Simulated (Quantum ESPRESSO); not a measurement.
# Li2O (Fm-3m): interpolated phonons against the q mesh

How many wavevectors do the phonons of Li2O (Fm-3m) need?

Program: Quantum ESPRESSO 7.5. Level of theory: DFT LDA, scalar-relativistic, plane waves, PseudoDojo norm-conserving pseudopotentials. Results are calculated unless marked as measured.

**Measured values to reproduce.**

“Metastable Cation-Disordered Niobium Tungsten Oxides as Li-ion Battery Anode Materials” (2023, arxiv:2306.08735) reports for Li2O, antifluorite, by Raman spectroscopy (reference compound, spectrum in the supplementary information): Raman mode (T2g) about 520 cm⁻¹ [reference compound quoted in passing for comparison; spectrum shown only in the …].

## 1. The starting structure

Symmetry: Fm-3m, No. 225, cubic system. The conventional cell has a = 4.610 Å, b = 4.610 Å, c = 4.610 Å, α = 90.00°, β = 90.00°, γ = 90.00°. Nearest to Li lie 4 O at 2.00 Å. Nearest to O lie 8 Li at 2.00 Å. Farther neighbours and most contacts between anions are not listed.

Structure file:

```cif
data_structure
_symmetry_space_group_name_H-M 'P 1'
_symmetry_Int_Tables_number 1
_cell_length_a 3.2598
_cell_length_b 3.2598
_cell_length_c 3.2598
_cell_angle_alpha 60.000
_cell_angle_beta 60.000
_cell_angle_gamma 60.000
_cell_volume 24.49
loop_
_atom_site_label
_atom_site_type_symbol
_atom_site_fract_x
_atom_site_fract_y
_atom_site_fract_z
_atom_site_occupancy
Li1 Li 0.75000 0.75000 0.75000 1
Li2 Li 0.25000 0.25000 0.25000 1
O3 O 0.00000 0.00000 0.00000 1
```

## 2. A probe with smearing

A cheap run with smearing and empty bands tells whether the crystal has a gap, which decides between fixed occupations and smearing later on.

Contents of probe.in:

```
 &control
    calculation='scf',
    prefix='x',
    outdir='./tmp',
    pseudo_dir='./pseudo',
    tprnfor=.true.,
    tstress=.true.,
    verbosity='high',
 /
 &system
    ibrav=2,
    celldm(1)=8.71163743,
    nat=3,
    ntyp=2,
    ecutwfc=84.0,
    occupations='smearing',
    smearing='gaussian',
    degauss=0.01,
 /
 &electrons
    conv_thr=1.0d-07,
    mixing_beta=0.7,
    electron_maxstep=100,
 /
ATOMIC_SPECIES
 Li      6.9400  Li.upf
 O      15.9990  O.upf
ATOMIC_POSITIONS crystal
 Li     0.750000000   0.750000000   0.750000000
 Li     0.250000000   0.250000000   0.250000000
 O      0.000000000   0.000000000   0.000000000
K_POINTS automatic
 6 6 6 0 0 0
```

Launch:

```sh
$ OMP_NUM_THREADS=1 mpirun -n 4 pw.x -nk 4 -in probe.in > probe.out
```

Output:

```text
[banners, grids, parts of the stress and lines that vanish by symmetry left out]
Program PWSCF v.7.5
     bravais-lattice index     =            2
     lattice parameter (alat)  =       8.7116  a.u.
[...]
kinetic-energy cutoff     =      84.0000  Ry
     charge density cutoff     =     336.0000  Ry
     scf convergence threshold =      1.0E-07
[...]
Exchange-correlation= SLA  PW   NOGX NOGC
                           (   1   4   0   0   0   0   0)
[...]
48 Sym. Ops., with inversion, found
[...]
(     0          1          0      )
                  (     0          0          1      )
[...]
(  0.0000000  1.0000000  0.0000000 )
                  (  0.0000000  0.0000000  1.0000000 )
[...]
(     1          0         -1      )
                  (     0          0         -1      )
[...]
(     0          1         -1      )
                  (     0          1          0      )
[...]
( -1.0000000  0.0000000  0.0000000 )
                  (  0.0000000  1.0000000  0.0000000 )
[...]
number of k points=    16  Gaussian smearing, width (Ry)=  0.0100
[...]
End of self-consistent calculation
[...]
the Fermi energy is     3.6563 ev
!    total energy              =     -61.75119427 Ry
[...]
convergence has been achieved in   7 iterations
[...]
atom    1 type  1   force =     0.00000000    0.00000000   -0.00000000
     atom    2 type  1   force =     0.00000000    0.00000000    0.00000000
     atom    3 type  2   force =    -0.00000000   -0.00000000    0.00000000
[...]
Total force =     0.000000     Total SCF correction =     0.000000
[...]
total   stress  (Ry/bohr**3)                   (kbar)     P=      -63.88
[...]
XML data file, charge density, pseudopotentials, collected wavefunctions

   JOB DONE.
```

It took 1.9 s on 4 MPI ranks of Arm Neoverse V1, shared host.

This step gave:

* volume per atom: 8.164 Å³
* pressure: -6.388 GPa
* gap on the k-mesh: 4.840 eV

A gap of 4.8 eV opens on this mesh, so the crystal is taken as an insulator; the start stands at -6.4 GPa.

## 3. Relaxation

The relaxation runs at a cutoff a fifth above that of the response, since stress converges more slowly with the basis than frequencies do. Forces and stress are brought to rest with tight thresholds.

Contents of relax.in:

```
 &control
    calculation='vc-relax',
    prefix='x',
    outdir='./tmp',
    pseudo_dir='./pseudo',
    tprnfor=.true.,
    tstress=.true.,
    forc_conv_thr=2.0d-05,
    etot_conv_thr=1.0d-07,
    nstep=40,
 /
 &system
    ibrav=2,
    celldm(1)=8.71163743,
    nat=3,
    ntyp=2,
    ecutwfc=101,
    occupations='fixed',
    nbnd=8,
 /
 &electrons
    conv_thr=1.0d-11,
    mixing_beta=0.7,
    electron_maxstep=100,
 /
 &ions
 /
 &cell
    press_conv_thr=0.2,
 /
ATOMIC_SPECIES
 Li      6.9400  Li.upf
 O      15.9990  O.upf
ATOMIC_POSITIONS crystal
 Li     0.750000000   0.750000000   0.750000000
 Li     0.250000000   0.250000000   0.250000000
 O      0.000000000   0.000000000   0.000000000
K_POINTS automatic
 8 8 8 0 0 0
```

Launch:

```sh
$ OMP_NUM_THREADS=1 mpirun -n 4 pw.x -nk 4 -in relax.in > relax.out
```

Output:

```text
[banners, grids, parts of the stress and lines that vanish by symmetry left out]
[banner, memory and clock lines left out]
Program PWSCF v.7.5

[...]
kinetic-energy cutoff     =     101.0000  Ry
     charge density cutoff     =     404.0000  Ry
     scf convergence threshold =      1.0E-11
[...]
energy convergence thresh.=      1.0E-07
     force convergence thresh. =      2.0E-05
     press convergence thresh. =      2.0E-01
     Exchange-correlation= SLA  PW   NOGX NOGC
                           (   1   4   0   0   0   0   0)
[...]
48 Sym. Ops., with inversion, found
[...]
number of k points=    29
[...]
End of self-consistent calculation
[...]
highest occupied, lowest unoccupied level (ev):     2.4691    7.3098
!    total energy              =     -61.75122325 Ry
[...]
convergence has been achieved in  11 iterations
[...]
atom    1 type  1   force =     0.00000000    0.00000000    0.00000000
     atom    2 type  1   force =     0.00000000    0.00000000    0.00000000
     atom    3 type  2   force =     0.00000000    0.00000000    0.00000000
     Total force =     0.000000     Total SCF correction =     0.000000
[...]
total   stress  (Ry/bohr**3)                   (kbar)     P=      -63.35
[...]
number of bfgs steps    =   0
[...]
CELL_PARAMETERS (alat=  8.71163743)
[...]
ATOMIC_POSITIONS (crystal)
Li               0.7500000000        0.7500000000        0.7500000000
Li               0.2500000000        0.2500000000        0.2500000000
O                0.0000000000        0.0000000000        0.0000000000
[...]
New effective cutoffs (rho, wfc):  412.50  103.19
[...]
End of self-consistent calculation
[...]
highest occupied, lowest unoccupied level (ev):     2.6910    7.5915
!    total energy              =     -61.75308244 Ry
[...]
convergence has been achieved in   6 iterations
[...]
atom    1 type  1   force =    -0.00000000    0.00000000   -0.00000000
     atom    2 type  1   force =     0.00000000   -0.00000000    0.00000000
     atom    3 type  2   force =     0.00000000    0.00000000    0.00000000
     Total force =     0.000000     Total SCF correction =     0.000000
[...]
total   stress  (Ry/bohr**3)                   (kbar)     P=      -39.55
[...]
number of bfgs steps    =   1
[...]
CELL_PARAMETERS (alat=  8.71163743)
[...]
ATOMIC_POSITIONS (crystal)
Li               0.7500000000        0.7500000000        0.7500000000
[...]
New effective cutoffs (rho, wfc):  426.31  106.65
[...]
End of self-consistent calculation
[...]
highest occupied, lowest unoccupied level (ev):     3.0449    8.0351
!    total energy              =     -61.75407928 Ry
[...]
convergence has been achieved in   8 iterations
[...]
atom    1 type  1   force =    -0.00000000    0.00000000    0.00000000
     atom    2 type  1   force =     0.00000000    0.00000000   -0.00000000
     atom    3 type  2   force =    -0.00000000   -0.00000000   -0.00000000
     Total force =     0.000000     Total SCF correction =     0.000000
[...]
total   stress  (Ry/bohr**3)                   (kbar)     P=        3.28
[...]
number of bfgs steps    =   2
[...]
CELL_PARAMETERS (alat=  8.71163743)
[...]
ATOMIC_POSITIONS (crystal)
[...]
New effective cutoffs (rho, wfc):  425.25  106.38
[...]
End of self-consistent calculation
[...]
highest occupied, lowest unoccupied level (ev):     3.0177    8.0012
!    total energy              =     -61.75408512 Ry
[...]
convergence has been achieved in   5 iterations
[...]
atom    1 type  1   force =     0.00000000    0.00000000   -0.00000000
     atom    2 type  1   force =     0.00000000    0.00000000    0.00000000
     atom    3 type  2   force =     0.00000000    0.00000000   -0.00000000
     Total force =     0.000000     Total SCF correction =     0.000000
[...]
total   stress  (Ry/bohr**3)                   (kbar)     P=       -0.23
[...]
number of bfgs steps    =   3
[...]
CELL_PARAMETERS (alat=  8.71163743)
[...]
ATOMIC_POSITIONS (crystal)
[...]
New effective cutoffs (rho, wfc):  425.32  106.40
[...]
End of self-consistent calculation
[...]
highest occupied, lowest unoccupied level (ev):     3.0195    8.0034
!    total energy              =     -61.75408515 Ry
[...]
convergence has been achieved in   4 iterations
[...]
atom    1 type  1   force =     0.00000000   -0.00000000   -0.00000000
     atom    2 type  1   force =     0.00000000    0.00000000   -0.00000000
     atom    3 type  2   force =     0.00000000    0.00000000    0.00000000
     Total force =     0.000000     Total SCF correction =     0.000000
[...]
total   stress  (Ry/bohr**3)                   (kbar)     P=       -0.00
[...]
bfgs converged in   5 scf cycles and   4 bfgs steps
[...]
End of BFGS Geometry Optimization
     Final enthalpy           =     -61.7540851516 Ry
     File ./tmp/x.bfgs deleted, as requested
[...]
CELL_PARAMETERS (alat=  8.71163743)
[...]
ATOMIC_POSITIONS (crystal)
[...]
Li               0.2500000000        0.2500000000        0.2500000000
O               -0.0000000000        0.0000000000       -0.0000000000
[...]
Final scf calculation at the relaxed structure.
[...]
kinetic-energy cutoff     =     101.0000  Ry
     charge density cutoff     =     404.0000  Ry
     scf convergence threshold =      1.0E-13
[...]
press convergence thresh. =      2.0E-01
     Exchange-correlation= SLA  PW   NOGX NOGC
                           (   1   4   0   0   0   0   0)
[...]
48 Sym. Ops., with inversion, found
[...]
number of k points=    29
[...]
End of self-consistent calculation
[...]
highest occupied, lowest unoccupied level (ev):     3.0195    8.0034
!    total energy              =     -61.75408279 Ry
[...]
convergence has been achieved in  13 iterations
[...]
atom    1 type  1   force =     0.00000000    0.00000000    0.00000000
     atom    2 type  1   force =     0.00000000    0.00000000    0.00000000
     atom    3 type  2   force =     0.00000000   -0.00000000    0.00000000
     Total force =     0.000000     Total SCF correction =     0.000000
[...]
total   stress  (Ry/bohr**3)                   (kbar)     P=       -0.01
[...]
XML data file, charge density, pseudopotentials, collected wavefunctions
```

It took 16 s on 4 MPI ranks.

The steps of the relaxation:

```
step  energy less that of the first step (eV)  largest force (eV/Å)  pressure (GPa)  volume (Å³)
   1                                   0.0000                0.0000           -6.33        24.49
   2                                  -0.0253                0.0000           -3.95        23.71
   3                                  -0.0389                0.0000            0.33        22.57
   4                                  -0.0389                0.0000           -0.02        22.65
   5                                  -0.0389                0.0000            0.00        22.65
   6                                  -0.0389                0.0000            0.00        22.65
```

```
conventional cell, symmetrised  before  after  change
                         a (Å)   4.610  4.491  -2.6 %
                         b (Å)   4.610  4.491  -2.6 %
                         c (Å)   4.610  4.491  -2.6 %
              volume (Å³/atom)    8.16   7.55  -7.5 %
```

The relaxed structure:

```xyz
3
Lattice="-2.2455 0.0000 2.2455 0.0000 2.2455 2.2455 -2.2455 2.2455 0.0000" Properties=species:S:1:pos:R:3 pbc="T T T"
Li   -3.3683    3.3683    3.3683
Li   -1.1228    1.1228    1.1228
O     0.0000    0.0000    0.0000
```

The last row of the table of steps is pw.x's closing run on a basis chosen anew for the final cell, so its energy can jump.

Numbers from this step:

```yaml
volume_per_atom: 7.549 Å³
pressure: -0.001 GPa
gap_on_the_k_mesh: 4.984 eV
```

The volume changes by -7.5 % from the cell with which this run began.

## 4. Ground state

The response is built on this ground state, so it is converged far tighter than an energy would need. With a gap, occupations are fixed, which also allows the response to an electric field.

Contents of scf.in:

```
 &control
    calculation='scf',
    prefix='x',
    outdir='./tmp',
    pseudo_dir='./pseudo',
    tprnfor=.true.,
    tstress=.true.,
 /
 &system
    ibrav=2,
    celldm(1)=8.48694095,
    nat=3,
    ntyp=2,
    ecutwfc=84.0,
    occupations='fixed',
    nbnd=8,
 /
 &electrons
    conv_thr=1.0d-12,
    mixing_beta=0.7,
    electron_maxstep=100,
 /
ATOMIC_SPECIES
 Li      6.9400  Li.upf
 O      15.9990  O.upf
ATOMIC_POSITIONS crystal
 Li     0.750000000   0.750000000   0.750000000
 Li     0.250000000   0.250000000   0.250000000
 O      0.000000000   0.000000000   0.000000000
K_POINTS automatic
 8 8 8 0 0 0
```

Launch:

```sh
$ OMP_NUM_THREADS=1 mpirun -n 4 pw.x -nk 4 -in scf.in > scf.out
```

Output:

```text
[banners, grids, parts of the stress and lines that vanish by symmetry left out]
[banner, memory and clock lines left out]
Program PWSCF v.7.5

[...]
kinetic-energy cutoff     =      84.0000  Ry
     charge density cutoff     =     336.0000  Ry
     scf convergence threshold =      1.0E-12
[...]
Exchange-correlation= SLA  PW   NOGX NOGC
                           (   1   4   0   0   0   0   0)
[...]
48 Sym. Ops., with inversion, found
[...]
number of k points=    29
[...]
End of self-consistent calculation
[...]
highest occupied, lowest unoccupied level (ev):     3.0195    8.0034
!    total energy              =     -61.75405748 Ry
[...]
convergence has been achieved in  12 iterations
[...]
atom    1 type  1   force =     0.00000000    0.00000000   -0.00000000
     atom    2 type  1   force =     0.00000000    0.00000000    0.00000000
     atom    3 type  2   force =     0.00000000    0.00000000    0.00000000
     Total force =     0.000000     Total SCF correction =     0.000000
[...]
total   stress  (Ry/bohr**3)                   (kbar)     P=       -0.32
[...]
XML data file, charge density, pseudopotentials, collected wavefunctions
```

The job ended after 3.5 s (4 MPI ranks).

This step gave:

- pressure: -0.032 GPa

The cell stands at -0.032 GPa, close enough for phonons.

(Part 1 of 4 ends here.)

[Host names and launcher messages were left out of these logs when they were recorded.]

[Logs are printed without paths, hosts, clocks, repeated set-up lines and the standing remarks that a program may print on its own settings, such as how far it seeks lower states.]

[Hosts, paths, dates, database ids (printed as entryN), source tags and the programs' standing remarks are cut or masked in the printed files.]
